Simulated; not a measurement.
# Charge state −1 of Pt_Ga in GaN (P6_3mc), part 2 of 2

One charge state (−1) of a substitutional impurity in GaN (P6_3mc), run in a cell of 72 host atoms with 1 Ga taken out and 1 Pt put in.

Plane-wave PAW DFT, r2SCAN; relaxation and single points of a defect supercell at fixed charge in a uniform background.

So far: The structure; Relaxing the atoms, r2SCAN.

### 3. Single point

Level of this step: plane-wave PAW DFT, r2SCAN; single point of a charged defect supercell on the structure relaxed with r2SCAN; PAW set soft_1.

The relaxed structure is kept and the sampling changed to a 2×2×2 shifted mesh. This run also reports how far each state near the gap is spread, and the spin density at the nuclei.

The sampling is now a 2×2×2 shifted mesh.

The input, qm1_M2.point/input.yaml:

```yaml
crystal:
  checkpoint: "../qm1_M2.relax.run"
  host: checkpoint
total_charge: -1
basis:
  ecutwfc: 500
  xc_grid: 2
hamiltonian:
  xc: r2scan
  pseudopotentials: { kind: paw, paw: { folder: soft_1 } }
kpoints:
  mp_grid: { grid: [2, 2, 2], shift: [0.5, 0.5, 0.5] }
magnetization:
  spin_polarized: true
  initial_magnetization: 2
  spin_locking: { lock_magnetization: hard }
scf:
  occupations: { method: fermi_dirac, width: 0.01 }
  max_iter: 60
output:
  forces: true
  eigenvalues: true
  charged_corrections:
    epsilon: [5.83, 5.83, 6.02]
    static_epsilon: [10.1, 10.1, 11.19]
    defect_position: [0.444444, 0.555556, 0.499553]
  eigenstates: { localisation: true }
  populations: true
  efg: {}
checkpoint:
  read: "../qm1_M2.relax.run"
  write: "../qm1_M2.point.run"
  compress: false
  write_wavefunctions: false
  write_every: 100000
```

On the command line:

```sh
$ dft run input.yaml --threads 4 --pin off --max-ram 15073MiB --backend cpu --events-out ev --progress --plain --runs-dir out
```

Numbers of over 12 decimals in the logs are rounded to 6 here.

What it wrote:

```text
[...]
crystal.checkpoint: the structure is that of <dir>, a `relax` run, at its step 12: its result, under r2scan at a charge of -1 e; 72 atoms read, 0 with a starting moment; crystal.structure_sha256 for this input is
Pt: output.efg is read without spin–orbit coupling, which moves field gradients at and beside such atoms by some per cent and up to a factor of two; PAW files take it under magnetization.noncollinear and magnetization.spin_orbit
[...]
Crystal: 72 atoms, lattice volume = 818.845 Å³
Basis set: ecut = 500 eV, 20899 PW (Γ), exchange–correlation on 144×144×160 points (8 copies of the dense FFT grid, shifted against one another)
Bands: 400, of which v1, the nominal top of the filled ones, is band 327 counted from 1 (326 counted from 0)
Symmetry: 1 space group operations
[...]
k-points: 4 of 8 (time reversal used)
[...]
Stability of the state it starts from, as read at its close in the collinear treatment: not read, because the mixer in use, unlike msr1, does not test its closes by its own steps (another_mixer); its run was given moments
Starting moments: Σ|m| = 2 μB on 72 of 72 sites; this step starts from the density that it was given
[...]
SCF iter  11: F=-159080.861547 eV  HF=-159080.861547 eV  |F-HF|=4.02e-9  |Δ(HF+E_count)|=   3.85e-8  Δρ=2.03e-6 (↑2.03e-6 ↓2.00e-6)  dr2=6.69e-8  dr2_τ=9.68e-10  dr2_m=1.96e-9  M=2.000 μB ∫|m|=2.201 μB  ethr=1.53e-11  ⟨swp⟩=3.2  Hψ=8468  notcnv=0
SCF 1 converged in 11 iterations: F = -159080.861547 eV  dr2 = 6.69e-8
[...]
this state was not tested for a lower state beside it, because the mixer in use, unlike msr1, does not test its closes by its own steps (another_mixer; see scf.mixing.algorithm and scf.lower_state_search)
SCF converged after 11 iterations
Magnetization: 2.0000 μB (328.0000 up, 326.0000 down)
Absolute magnetization: 2.2049 μB (∫|ρ↑−ρ↓|, with the PAW one-centre terms)
[...]
Per-site moments (μB) at R_I (Å): [(5.6427360161123974e-5, 0.801105), (4.3883776926443366e-5, 0.770202), (-0.00044774, 0.799482), [... 69 left out ...]
Free energy (F): -159080.861547 eV
[...]
Internal energy: -159080.861547 eV  (E = F + TS)
E sigma→0 (E₀):  -159080.861547 eV
Fermi energy:    11.729559 (↑ 12.026738, ↓ 11.729559) eV
[...]
--- Forces (eV/Å), atoms counted from 1 ---
  atom   1  Ga     0.00115580     0.00014651    -0.00511205
  atom   2  Ga     0.03848003    -0.06435036     0.04298206
  [... 6 atoms left out ...]
  atom   9  Ga     0.01025977     0.03263431    -0.04728796
  atom  10  Ga    -0.01582271     0.04851189     0.01624779
  atom  11  N      0.05150450     0.11148453    -0.02306331
  [... 14 atoms left out ...]
  atom  26  Ga     0.04131490     0.01405859    -0.00628422
  [... 7 atoms left out ...]
  atom  34  Pt     0.16630743     0.17382908     0.05443419
  atom  35  N      0.02568711    -0.12746970     0.02499505
  [... 4 atoms left out ...]
  atom  40  N     -0.00798769    -0.11164825     0.07321737
  [... 2 atoms left out ...]
  atom  43  N     -0.29967359     0.00246623    -0.23247454
  [... 1 atom left out ...]
  atom  45  Ga    -0.03456838    -0.00344193    -0.00476487
  [... 12 atoms left out ...]
  atom  58  Ga     0.01437128    -0.02684862     0.00720028
  [... 14 atoms left out ...]
  max |Σ_I F_I| component: 7.29e-3 eV/Å
--- PAW observables at the nuclei: V_zz in 10²¹ V/m², potentials from the cell's mean, atoms counted from 1 ---
  [... 16 lines on atoms farther from the defect left out ...]
  atom   9  Ga V_zz =    -2.669224   η = 0.2882   by run symmetry: allowed
            electrostatic potential = -4135.553294 V   contact ρ = 191345.309737 e/Å³   contact ρ_s (e/Å³): all electrons -0.161769, valence -0.161464
  atom  10  Ga V_zz =    -2.979857   η = 0.3455   by run symmetry: allowed
[...]
atom  11  N  V_zz =    +0.936780   η = 0.9356   by run symmetry: allowed
[...]
atom  26  Ga V_zz =    -3.059231   η = 0.4946   by run symmetry: allowed
[...]
atom  34  Pt V_zz =   -41.044133   η = 0.2931   by run symmetry: allowed
[...]
atom  35  N  V_zz =    +1.302048   η = 0.5750   by run symmetry: allowed
[...]
atom  40  N  V_zz =    +1.107383   η = 0.1609   by run symmetry: allowed
[...]
atom  43  N  V_zz =    -1.250640   η = 0.3564   by run symmetry: allowed
[...]
atom  45  Ga V_zz =    -3.233546   η = 0.3792   by run symmetry: allowed
[...]
atom  58  Ga V_zz =    -2.823258   η = 0.2420   by run symmetry: allowed
[...]
F Makov-Payne    = n/a  (the rows are of the electrons' constant alone; dft place-levels tells what screens the charge)
[...]
--- Band table (eV; the first three rows and the last of 8) ---
[...]
[... further k-points left out ...]
--- Löwdin populations: 72 sites ---
  site symbol       q [e]    m [muB]
     0     Ga     12.1583     0.0001
     1     Ga     12.1684    -0.0053
  [... 6 atoms left out ...]
     8     Ga     12.1758     0.0020
     9     Ga     12.1831     0.0066
    10      N      5.8291     0.2082
  [... 14 atoms left out ...]
    25     Ga     12.1684    -0.0052
  [... 7 atoms left out ...]
    33     Pt     17.1229     1.0117
    34      N      5.8133     0.2659
  [... 4 atoms left out ...]
    39      N      5.8158     0.2239
  [... 2 atoms left out ...]
    42      N      5.8581     0.0781
  [... 1 atom left out ...]
    44     Ga     12.1827     0.0012
  [... 12 atoms left out ...]
    57     Ga     12.1742     0.0017
  [... 14 atoms left out ...]
  spilling = 0.001943 (of n_electrons = 654.000000)
```

Wall time 5.7 min (4 threads of Intel Xeon Platinum 8259CL at 2.50GHz (Skylake/Cascade Lake), shared host); peak memory 8.2 GiB; 21 min of CPU time.

Reading the cycles: dr2 is the Hartree energy of the density residual (eV), the measure of convergence; HF is the Harris–Foulkes estimate of the energy, which meets the free energy F at convergence.

Under r2SCAN at a 2×2×2 shifted mesh the largest force component on this structure is 0.30 eV/Å, so it isn't at rest in these settings.

From eigenstates.tsv, first k-point; energies on the run's zero. The participation number counts the atoms that a state is spread over, of 72; bands count from 0.

```
spin  band  energy (eV)  occupation  participation  largest share on  share
down   320        9.065        1.00           44.0               N11   0.04
down   321        9.246        1.00           47.7               N51   0.03
down   322        9.280        1.00           47.2               N19   0.03
down   323        9.912        1.00            3.1              Pt34   0.56
down   324        9.967        1.00            3.3              Pt34   0.53
down   325       11.165        1.00            3.6              Pt34   0.49
down   326       12.051        0.00            3.7              Pt34   0.49
down   327       12.141        0.00            3.5              Pt34   0.51
down   328       13.553        0.00           68.8               N24   0.02
down   329       14.313        0.00           59.6               N63   0.03
down   330       14.358        0.00           60.5               N36   0.03
  up   322        9.246        1.00           46.2               N19   0.03
  up   323        9.659        1.00            3.7              Pt34   0.50
  up   324        9.712        1.00            4.0              Pt34   0.48
  up   325       10.688        1.00            4.6              Pt34   0.42
  up   326       10.772        1.00            4.7              Pt34   0.42
  up   327       10.946        1.00            4.4              Pt34   0.43
  up   328       13.515        0.00           68.9               N72   0.02
  up   329       14.287        0.00           65.1               N48   0.02
  up   330       14.310        0.00           64.6               N43   0.03
  up   331       14.643        0.00           63.7              Ga54   0.03
  up   332       14.669        0.00           59.3               N23   0.03
```

Under r2SCAN at the first k-point of a 2×2×2 shifted mesh, the highest filled state is spin down, spread over 4 of 72 atoms, and the lowest empty one, 0.89 eV above it, is spin down, spread over 4 of 72 atoms.

Löwdin populations of the atoms near the centre, and their excess over far atoms of the same element, which can also hold differences between inequivalent host sites (the log counts sites from 0):

```
atom  distance from the centre (Å)  electrons  excess
Pt34                          0.26     17.123       -
 N35                          2.03      5.813  -0.015
 N40                          2.10      5.816  -0.013
 N11                          2.12      5.829   0.000
 N43                          2.32      5.858   0.029
Ga58                          3.15     12.174   0.015
Ga45                          3.16     12.183   0.024
Ga26                          3.16     12.168   0.010
```

The largest moments in the atoms' spheres: Pt34 0.76, N35 0.17, N40 0.15, N11 0.13, N43 0.07, N59 0.02 μB.

Isotropic hyperfine couplings from the contact spin densities (Fermi contact term with core polarisation, no dipolar part), the largest:

```
atom  isotope  distance from the centre (Å)  contact spin density (e/Å³)  A (MHz)
Pt34    195Pt                          0.26                        -4.54   -327.9
 N35      14N                          2.03                        0.914     21.9
Ga66     69Ga                          3.23                        0.261     20.8
Ga26     69Ga                          3.16                       -0.253    -20.2
Ga45     69Ga                          3.16                       -0.242    -19.3
 N40      14N                          2.10                        0.766     18.3
 Ga2     69Ga                          3.20                       -0.212    -16.9
Ga10     69Ga                          3.17                       -0.208    -16.6
Ga58     69Ga                          3.15                       -0.200    -15.9
Ga33     69Ga                          3.18                       -0.174    -13.8
```

From the caveats of place-levels on the r2SCAN run of this state at a 2×2×2 shifted mesh, each cut to its opening words:

- charge −1 (2 μB): its alignment with the host at atomic sites is doubtful: the mean over the far sites moves by +0.0598 eV from their farther parts to their nearer, more than [...]
- charge −1 (2 μB): flagged: stability check not made

### 4. Summary of results

| Item | Value |
| --- | --- |
| charge | −1 |
| total moment | 2.00 μB, locked in the input |
| energy gained in the first finished relaxation of this state as set up | 3.39 eV, from the randomly displaced start |
| largest displacement from the ideal sites | 0.38 Å |
| neighbours of Pt34 | N 2.07, N 2.17, N 2.19, N 2.20, Ga 2.96, Ga 3.05, Ga 3.07, Ga 3.08, Ga 3.10 Å |
| correction by place-levels, image charge and alignment (r2SCAN) | -0.01 eV |
| move of Pt34 off its site | 0.27 Å |
| highest filled state at the first k-point | spin down, spread over 4 of 72 atoms |
| lowest empty state at the first k-point | 0.89 eV above it, spin down, spread over 4 of 72 atoms |
| largest moment in an atom's sphere | 0.76 μB on Pt34 |

**Reading.** At charge −1 the cell relaxes by 3.39 eV from its start (a figure that depends in part on that start) in its first finished relaxation; after the last one (r2SCAN) atoms stand up to 0.38 Å from the ideal sites; at the first k-point the highest filled state is spread over 4 of 72 atoms and the lowest empty one lies 0.89 eV above it. place-levels (r2SCAN) holds charge −1 at 2 μB (lowest) and 0 μB (0.23 eV over the lowest), and puts (0/−1) at 1.73 eV above the valence top, with a gap of 2.35 eV. The energy fell by 3.391 eV from the randomly displaced start; against the sites as typed, N43 ends farthest off, by 0.38 Å, once the mean shift is taken out. Against a neutral run at the same places, place-levels reads the difference in charge as narrow (1.33 Å where it is widest against the cell, wide from 1.43 Å); the carrier so read can be that of either run. What this leaves open: r2SCAN makes the gap too small and tends to spread out bound carriers; spin–orbit coupling, which can matter with heavy atoms, is left out; force components of up to 0.30 eV/Å remain in a run at the final settings.

[Logs are printed without paths, hosts, clocks, repeated set-up lines and the standing remarks that a program may print on its own settings, such as how far it seeks lower states.]

[Hosts, paths, dates, database ids (printed as entryN), source tags and the programs' standing remarks are cut or masked in the printed files.]

[A defect's name tells the site on which it was built; relaxed atoms can leave that site.]

[For some hosts the program warned that the k-mesh of the response run may be too coarse for force constants and the static dielectric constant; such warnings are not shown here.]
